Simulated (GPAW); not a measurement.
**Local fields in the dielectric function of BaS (Fm-3m)**

Aim: the dielectric function of BaS (Fm-3m), with and without local fields.

Method: PBE and many-body steps on it, plane waves, in GPAW 26.7.0.

**1. The starting structure**

Symmetry: Fm-3m, No. 225, cubic system. The conventional cell has a = 6.388 Å, b = 6.388 Å, c = 6.388 Å, α = 90.00°, β = 90.00°, γ = 90.00°. Ba has 6 S at 3.19 Å nearest. Nearest to S lie 6 Ba at 3.19 Å. Farther neighbours and most contacts between anions are not listed.

Structure file:

```cif
data_structure
_symmetry_space_group_name_H-M 'P 1'
_symmetry_Int_Tables_number 1
_cell_length_a 4.5166
_cell_length_b 4.5166
_cell_length_c 4.5166
_cell_angle_alpha 60.000
_cell_angle_beta 60.000
_cell_angle_gamma 60.000
_cell_volume 65.15
loop_
_atom_site_label
_atom_site_type_symbol
_atom_site_fract_x
_atom_site_fract_y
_atom_site_fract_z
_atom_site_occupancy
Ba1 Ba 0.00000 0.00000 0.00000 1
S2 S 0.50000 0.50000 0.50000 1
```

The cell and positions come from the Crystallography Open Database and are kept as given unless a step says otherwise. Spin-orbit coupling is left out unless a step names it.

**2. Empty states on the mesh, 8×8×8 mesh, 86 bands**

This step: GPAW 26.7.0; DFT, PBE, plane waves, PAW.

The sums over transitions need many empty states on a uniform mesh; this step solves for them.

The input, run.py:

```python
import json
import numpy as np
from gpaw.mpi import world
from gpaw import GPAW

calc = GPAW('gs.gpw').fixed_density(kpts={'size': (8, 8, 8), 'gamma': True},
    nbands=100,
    convergence={'bands': 86},
    txt='nscf.txt')
calc.write('full.gpw', mode='all')
res = {}
kpts = calc.get_ibz_k_points()
res['kpts'] = kpts
res['eigenvalues'] = [calc.get_eigenvalues(kpt=k) for k in range(len(kpts))]
res['n_electrons'] = calc.get_number_of_electrons()

if world.rank == 0:
    with open('result.json', 'w') as f:
        json.dump(res, f, default=lambda x: x.tolist())
```

Run with:

```sh
$ mpirun -n 8 gpaw python run.py
```

Numbers of over 12 decimals in the logs are rounded to 6 here.

The log of the run:

```text
Diagonalizing LCAO Hamiltonian
Converting LCAO to pw mode
convergence criteria:
- Maximum integral of absolute [eigenst]ate change: 4e-08 eV^2 / valence electron
maximum number of iterations: 100

SCF iterations
|iter     |     time |      energy | eigst |  dens |
|iter:   1|  |             | +4.17 |       |
|iter:   2|  |             | +2.99 |       |
|iter:   3|  |             | +1.84 |       |
[...]
|iter:  12|  |             | -6.48 |       |
|iter:  13|  |             | -7.09 |       |
|iter:  14|  |             | -7.62c|       |
SCF steps: 14
  __  _  _
 | _ |_)|_||  |
 |__||  | ||/\| - 26.7.0

Input parameters:
  mode=PW(ecut=450.000000),
  convergence={'bands': 86},
  gpts=array([24, 24, 24]),
  kpts=MonkhorstPack(size=(8, 8, 8), gamma=True),
  maxiter=100,
  nbands=100,
  occupations=Occupations(name='fermi-dirac', width=0.001, fixmagmom=False),
  parallel={},
  xc=XC(name='PBE')
# Writing to full.gpw (mode='all')
  [... matrices ...]

timing:  # [seconds]
  Total: 0.052  # ━━━━━━━━━━━━━━━━━━━━━━━━━━━━━━━━━━━━━━━━━━━━━━━━━━━━━━━━━━━
```

It took 21 s on 8 MPI ranks of Arm Neoverse V1, shared host; peak memory 1.4 GiB; 2.8 min of CPU time.

This step gave:

```
gap                                                           : 2.132 eV
k of the valence top                                          : 0, 0, 0
k of the conduction bottom                                    : 0.5, 0.5, 0
least direct gap                                              : 2.262 eV
k points computed                                             : 29
lowest point of the top converged band, above the valence top : 57.2771 eV
```

On this mesh the gap is 2.132 eV.

**3. RPA response**

The response function is computed on a frequency grid, with local fields up to the given cutoff.

This step: linear response, RPA, on PBE, plane waves, PAW.

The input, run.py:

```python
import json
import numpy as np
from gpaw.mpi import world
from gpaw.response.df import DielectricFunction

df = DielectricFunction('full.gpw',
    ecut=50,
    nbands=86,
    eta=0.2,
    frequencies={'type': 'nonlinear', 'domega0': 0.05, 'omega2': 10.0},
    intraband=False,
    txt='df.txt')
res = {'optical': {}, 'eels': []}
for d in 'x':
    y0, y = df.get_dielectric_function(direction=d, xc='RPA', filename=None)
    res['optical'][d] = [y0.real, y0.imag, y.real, y.imag]
res['w'] = df.get_frequencies()
for q_c in [[0.125, 0, 0], [0.25, 0, 0], [0.5, 0, 0], [0.75, 0, 0], [1.25, 0, 0]]:
    res['eels'].append(df.get_eels_spectrum(q_c=q_c, xc='RPA', filename=None))

if world.rank == 0:
    with open('result.json', 'w') as f:
        json.dump(res, f, default=lambda x: x.tolist())
```

Run with:

```sh
$ mpirun -n 8 gpaw python run.py
```

The log of the run:

```text
Using integrator: PointIntegrator
NonLinearFrequencyDescriptor(from 0.000 to 88.113 eV, 380 points)
Nonperiodic BCs:  [False False False]
Using integrator: PointIntegrator
NonLinearFrequencyDescriptor(from 0.000 to 88.113 eV, 380 points)
Nonperiodic BCs:  [False False False]

Calculating chi0 body with:
    Ground state adapter containing:
    Number of spins: 1
    Number of kpoints: 512
    Number of irreducible kpoints: 29
    Number of completely occupied states: 8
    Number of partially occupied states: 8
    Occupied states memory: 1.6875 M / cpu

    Linear response parametrization:
    q_c: [0.0, 0.0, 0.0]
    Number of frequency points: 380
    Planewave cutoff: 50.0
    Number of bands: 86
    Number of planewaves: 59
    Broadening (eta): 0.2
    comm.size: 8
    kncomm.size: 8
    blockcomm.size: 1

    Memory estimate of potentially large arrays:
        chi0_wGG: 20.184021 M / cpu
Integrating chi0 body.

Symmetries of q_c:
    Direct symmetries (Uq -> q): 48
    Indirect symmetries (TUq -> q): 0
In total 48 allowed symmetries.

  [... matrices ...]
29 groups of equivalent kpoints. 94.3359375% reduction.

Integral kind: spectral function

Calculating chi0 optical extensions with:
    Ground state adapter containing:
    Number of spins: 1
    Number of kpoints: 512
    Number of irreducible kpoints: 29
    Number of completely occupied states: 8
    Number of partially occupied states: 8
    Occupied states memory: 1.6875 M / cpu

    Linear response parametrization:
    Number of frequency points: 380
    Planewave cutoff: 50.0
    Number of bands: 86
    Number of planewaves: 59
    Broadening (eta): 0.2
Integrating chi0 head and wings.

Symmetries of q_c:
    Direct symmetries (Uq -> q): 48
    Indirect symmetries (TUq -> q): 0
In total 48 allowed symmetries.

  [... matrices ...]
29 groups of equivalent kpoints. 94.3359375% reduction.

Integral kind: spectral function wings

Calculating chi0 body with:
    Ground state adapter containing:
    Number of spins: 1
    Number of kpoints: 512
    Number of irreducible kpoints: 29
    Number of completely occupied states: 8
    Number of partially occupied states: 8
    Occupied states memory: 1.6875 M / cpu

    Linear response parametrization:
    q_c: [0.125, 0.0, 0.0]
    Number of frequency points: 380
    Planewave cutoff: 50.0
    Number of bands: 86
    Number of planewaves: 59
    Broadening (eta): 0.2
    comm.size: 8
    kncomm.size: 8
    blockcomm.size: 1

    Memory estimate of potentially large arrays:
        chi0_wGG: 20.184021 M / cpu
Integrating chi0 body.

Symmetries of q_c:
    Direct symmetries (Uq -> q): 6
    Indirect symmetries (TUq -> q): 0
In total 6 allowed symmetries.

  [... matrices ...]
120 groups of equivalent kpoints. 76.5625% reduction.

Integral kind: spectral function

[... 4 further calls ...]
```

Run time: 20 s. Hardware: 8 MPI ranks; peak memory 2.4 GiB.

This step gave:

```
ε at zero frequency           : 4.505
the same without local fields : 5.289
```

The static value is 4.50.

The ε₂ has structure finer than the step of the table below, so its rows give means over 2 eV, whole bins alone (the curve runs from 0 to 39.8 eV). Peaks (eV: height): xx, no local fields 5.8: 7.28, 17.8: 2.58; xx, local fields 6.8: 6.22, 19.2: 1.45.

RPA, broadening 0.2 eV. Table of ε₂ by photon energy; means over each step:

```
photon energy (eV)  xx, no local fields  xx, local fields
                 2                0.713             0.528
                 4                 3.24              2.49
                 6                 6.39              5.22
                 8                 3.73              3.55
                10                 1.54              1.32
                12                 1.14             0.755
                14                 1.62             0.913
                16                 1.80              1.23
                18                 2.10              1.16
                20                0.846              1.07
                22                0.420             0.737
                24                0.242             0.557
                26                0.140             0.391
                28                0.140             0.265
                30               0.0956             0.273
                32               0.0611             0.173
                34               0.0561             0.131
                36               0.0474             0.136
                38               0.0292            0.0900
```

Optical limit, local fields. The loss function, xx by energy loss; read off at these points:

energy loss (eV), loss function, xx and a bar from the least value:
```
      0.0       0.00 
      1.0       0.00 
      2.0       0.01 
      3.0       0.05 #
      4.0       0.07 #
      5.0       0.10 ##
      6.0       0.14 ###
      7.0       0.17 ####
      8.0       0.26 ######
      9.0       0.56 #############
     10.0       0.79 ##################
     10.6       1.00 ######################
     11.0       0.81 ##################
     11.4       1.00 ######################
     12.0       0.97 ######################
     13.0       0.48 ###########
     14.0       0.32 #######
     15.0       0.43 ##########
     16.0       0.56 ############
     17.0       0.57 #############
     18.0       0.57 #############
     19.0       0.58 #############
     20.0       0.95 #####################
     21.0       0.99 ######################
     22.0       1.20 ###########################
     23.0       1.10 #########################
     24.0       1.33 ##############################
     24.2       1.34 ##############################
     25.0       1.22 ###########################
     26.0       1.28 #############################
     26.2       1.32 ##############################
     27.0       0.99 ######################
     28.0       0.71 ################
     29.0       0.68 ###############
     30.0       0.68 ###############
     30.4       0.79 ##################
     31.0       0.65 ###############
     32.0       0.45 ##########
     33.0       0.34 ########
     34.0       0.30 #######
     35.0       0.26 ######
     36.0       0.32 #######
     37.0       0.21 #####
     38.0       0.18 ####
     39.0       0.16 ####
```

The -Im 1/eps(q) has structure finer than the step of the table below, so its rows give means over 2 eV, whole bins alone (the curve runs from 0 to 39.8 eV). Peaks (eV: height): q = 0.213 1/A 12.0: 0.935, 24.2: 1.34; q = 0.426 1/A 11.4: 0.864, 24.2: 1.27; q = 0.852 1/A 11.0: 0.607, 23.8: 1.08; q = 1.278 1/A 10.8: 0.279, 25.8: 0.840; q = 2.130 1/A 7.2: 0.0927, 26.4: 0.414, 33.8: 0.461, 36.0: 0.446.

RPA, local fields; q along the first reciprocal vector. -Im 1/eps(q) against energy loss; means over each step:

```csv
energy loss (eV),q = 0.213 1/A,q = 0.426 1/A,q = 0.852 1/A,q = 1.278 1/A,q = 2.130 1/A
2,0.0140,0.00808,0.00377,0.00360,0.00188
4,0.0656,0.0565,0.0373,0.0334,0.0186
6,0.126,0.120,0.113,0.0924,0.0554
8,0.299,0.303,0.247,0.149,0.0713
10,0.726,0.637,0.404,0.205,0.0429
12,0.791,0.720,0.461,0.244,0.0804
14,0.397,0.415,0.409,0.269,0.105
16,0.539,0.554,0.564,0.421,0.144
18,0.605,0.629,0.686,0.578,0.218
20,0.839,0.810,0.705,0.587,0.254
22,1.07,1.01,0.869,0.687,0.294
24,1.26,1.24,1.02,0.784,0.329
26,1.20,1.13,0.979,0.791,0.395
28,0.747,0.759,0.769,0.679,0.367
30,0.697,0.702,0.711,0.710,0.397
32,0.468,0.485,0.525,0.567,0.416
34,0.293,0.318,0.396,0.475,0.426
36,0.278,0.282,0.315,0.399,0.411
38,0.179,0.192,0.232,0.305,0.401
```

**4. ALDA response**

This step: linear response, ALDA, on PBE, plane waves, PAW.

Edit run.py of step 3 so:

```diff
@@ -14,7 +14,7 @@
 for d in 'x':
-    y0, y = df.get_dielectric_function(direction=d, xc='RPA', filename=None)
+    y0, y = df.get_dielectric_function(direction=d, xc='ALDA', filename=None)
     res['optical'][d] = [y0.real, y0.imag, y.real, y.imag]
 res['w'] = df.get_frequencies()
-for q_c in [[0.125, 0, 0], [0.25, 0, 0], [0.5, 0, 0], [0.75, 0, 0], [1.25, 0, 0]]:
-    res['eels'].append(df.get_eels_spectrum(q_c=q_c, xc='RPA', filename=None))
+for q_c in [[0.5, 0, 0]]:
+    res['eels'].append(df.get_eels_spectrum(q_c=q_c, xc='ALDA', filename=None))
```

Run with:

```sh
$ mpirun -n 8 gpaw python run.py
```

The log of the run:

```text
Using integrator: PointIntegrator
NonLinearFrequencyDescriptor(from 0.000 to 88.113 eV, 380 points)
Nonperiodic BCs:  [False False False]
Using integrator: PointIntegrator
NonLinearFrequencyDescriptor(from 0.000 to 88.113 eV, 380 points)
Nonperiodic BCs:  [False False False]

Calculating chi0 body with:
    Ground state adapter containing:
    Number of spins: 1
    Number of kpoints: 512
    Number of irreducible kpoints: 29
    Number of completely occupied states: 8
    Number of partially occupied states: 8
    Occupied states memory: 1.6875 M / cpu

    Linear response parametrization:
    q_c: [0.0, 0.0, 0.0]
    Number of frequency points: 380
    Planewave cutoff: 50.0
    Number of bands: 86
    Number of planewaves: 59
    Broadening (eta): 0.2
    comm.size: 8
    kncomm.size: 8
    blockcomm.size: 1

    Memory estimate of potentially large arrays:
        chi0_wGG: 20.184021 M / cpu
Integrating chi0 body.

Symmetries of q_c:
    Direct symmetries (Uq -> q): 48
    Indirect symmetries (TUq -> q): 0
In total 48 allowed symmetries.

  [... matrices ...]
29 groups of equivalent kpoints. 94.3359375% reduction.

Integral kind: spectral function

Calculating chi0 optical extensions with:
    Ground state adapter containing:
    Number of spins: 1
    Number of kpoints: 512
    Number of irreducible kpoints: 29
    Number of completely occupied states: 8
    Number of partially occupied states: 8
    Occupied states memory: 1.6875 M / cpu

    Linear response parametrization:
    Number of frequency points: 380
    Planewave cutoff: 50.0
    Number of bands: 86
    Number of planewaves: 59
    Broadening (eta): 0.2
Integrating chi0 head and wings.

Symmetries of q_c:
    Direct symmetries (Uq -> q): 48
    Indirect symmetries (TUq -> q): 0
[...]
(0,0)   1.00000000  0.99998611  yes
      (1,-1)  0.00000000  0.00000000  yes
      (1,0)   0.00000000  0.00000000  yes
[...]
In total: 1.000000 of the surface norm square is covered on average
      In total: 1.000000 of the surface norm square could be covered on average

    RSHE of atom 1
      (l,m)   max weight  avg weight  included
[...]
In total: 1.000000 of the surface norm square is covered on average
      In total: 1.000000 of the surface norm square could be covered on average

  [... matrices ...]

Calculating chi0 body with:
    Ground state adapter containing:
    Number of spins: 1
    Number of kpoints: 512
    Number of irreducible kpoints: 29
    Number of completely occupied states: 8
    Number of partially occupied states: 8
    Occupied states memory: 1.6875 M / cpu

    Linear response parametrization:
    q_c: [0.5, 0.0, 0.0]
    Number of frequency points: 380
    Planewave cutoff: 50.0
    Number of bands: 86
    Number of planewaves: 52
    Broadening (eta): 0.2
    comm.size: 8
    kncomm.size: 8
    blockcomm.size: 1

    Memory estimate of potentially large arrays:
        chi0_wGG: 15.6787109375 M / cpu
Integrating chi0 body.

Symmetries of q_c:
    Direct symmetries (Uq -> q): 12
    Indirect symmetries (TUq -> q): 0
In total 12 allowed symmetries.

  [... matrices ...]
65 groups of equivalent kpoints. 87.3046875% reduction.

Integral kind: spectral function

Calculating ALDA kernel
Calculating f(G)
    Calculating PAW corrections

    RSHE of atom 0
      (l,m)   max weight  avg weight  included
[...]
[... further lines of this kind ...]
      In total: 1.000000 of the surface norm square is covered on average
      In total: 1.000000 of the surface norm square could be covered on average

    RSHE of atom 1
      (l,m)   max weight  avg weight  included
[...]
(4,-2)  0.00000000  0.00000000  yes
      (4,-1)  0.00000000  0.00000000  yes
      In total: 1.000000 of the surface norm square is covered on average
      In total: 1.000000 of the surface norm square could be covered on average
```

The job ended after 8.2 s (8 MPI ranks; peak memory 2.3 GiB).

Numbers from this step:

```yaml
eps_at_zero_frequency: 4.757
the_same_without_local_fields: 5.289
```

The static value is 4.76.

**5. RPA response, local-field cutoff (8×8×8 mesh, 86 bands, screening to 5 eV, broadening 0.2 eV)**

This step: linear response, RPA, on PBE, plane waves, PAW.

Edit run.py of step 4 so:

```diff
@@ -6,3 +6,3 @@
 df = DielectricFunction('full.gpw',
-    ecut=50,
+    ecut=5,
     nbands=86,
@@ -14,3 +14,3 @@
 for d in 'x':
-    y0, y = df.get_dielectric_function(direction=d, xc='ALDA', filename=None)
+    y0, y = df.get_dielectric_function(direction=d, xc='RPA', filename=None)
     res['optical'][d] = [y0.real, y0.imag, y.real, y.imag]
@@ -18,3 +18,3 @@
 for q_c in [[0.5, 0, 0]]:
-    res['eels'].append(df.get_eels_spectrum(q_c=q_c, xc='ALDA', filename=None))
+    res['eels'].append(df.get_eels_spectrum(q_c=q_c, xc='RPA', filename=None))
```

Run with:

```sh
$ mpirun -n 8 gpaw python run.py
```

The log of the run:

```text
Using integrator: PointIntegrator
NonLinearFrequencyDescriptor(from 0.000 to 88.113 eV, 380 points)
Nonperiodic BCs:  [False False False]
Using integrator: PointIntegrator
NonLinearFrequencyDescriptor(from 0.000 to 88.113 eV, 380 points)
Nonperiodic BCs:  [False False False]

Calculating chi0 body with:
    Ground state adapter containing:
    Number of spins: 1
    Number of kpoints: 512
    Number of irreducible kpoints: 29
    Number of completely occupied states: 8
    Number of partially occupied states: 8
    Occupied states memory: 1.6875 M / cpu

    Linear response parametrization:
    q_c: [0.0, 0.0, 0.0]
    Number of frequency points: 380
    Planewave cutoff: 5.0
    Number of bands: 86
    Number of planewaves: 1
    Broadening (eta): 0.2
    comm.size: 8
    kncomm.size: 8
    blockcomm.size: 1

    Memory estimate of potentially large arrays:
        chi0_wGG: 0.00579834 M / cpu
Integrating chi0 body.

Symmetries of q_c:
    Direct symmetries (Uq -> q): 48
    Indirect symmetries (TUq -> q): 0
In total 48 allowed symmetries.

  [... matrices ...]
29 groups of equivalent kpoints. 94.3359375% reduction.

Integral kind: spectral function

Calculating chi0 optical extensions with:
    Ground state adapter containing:
    Number of spins: 1
    Number of kpoints: 512
    Number of irreducible kpoints: 29
    Number of completely occupied states: 8
    Number of partially occupied states: 8
    Occupied states memory: 1.6875 M / cpu

    Linear response parametrization:
    Number of frequency points: 380
    Planewave cutoff: 5.0
    Number of bands: 86
    Number of planewaves: 1
    Broadening (eta): 0.2
Integrating chi0 head and wings.

Symmetries of q_c:
    Direct symmetries (Uq -> q): 48
    Indirect symmetries (TUq -> q): 0
In total 48 allowed symmetries.

  [... matrices ...]
29 groups of equivalent kpoints. 94.3359375% reduction.

Integral kind: spectral function wings

Calculating chi0 body with:
    Ground state adapter containing:
    Number of spins: 1
    Number of kpoints: 512
    Number of irreducible kpoints: 29
    Number of completely occupied states: 8
    Number of partially occupied states: 8
    Occupied states memory: 1.6875 M / cpu

    Linear response parametrization:
    q_c: [0.5, 0.0, 0.0]
    Number of frequency points: 380
    Planewave cutoff: 5.0
    Number of bands: 86
    Number of planewaves: 2
    Broadening (eta): 0.2
    comm.size: 8
    kncomm.size: 8
    blockcomm.size: 1

    Memory estimate of potentially large arrays:
        chi0_wGG: 0.023193359375 M / cpu
Integrating chi0 body.

Symmetries of q_c:
    Direct symmetries (Uq -> q): 12
    Indirect symmetries (TUq -> q): 0
In total 12 allowed symmetries.

  [... matrices ...]
65 groups of equivalent kpoints. 87.3046875% reduction.

Integral kind: spectral function
```

The job ended after 6.8 s (8 MPI ranks; peak memory 2.1 GiB; 54 s of CPU time).

Numbers from this step:

- ε at zero frequency: 5.289
- the same without local fields: 5.289

The static value is 5.29.

[end of part 1 of 2]

[Paths, hosts, dates, memory and timing lines, banners, echoed tables and standing remarks are left out of the program output.]

[Logs are printed without paths, hosts, clocks, repeated set-up lines and the standing remarks that a program may print on its own settings, such as how far it seeks lower states.]

[Runs of the session that timed out or met a known fault of the program may be left out.]

[Hosts, paths, dates, database ids (printed as entryN), source tags and the programs' standing remarks are cut or masked in the printed files.]
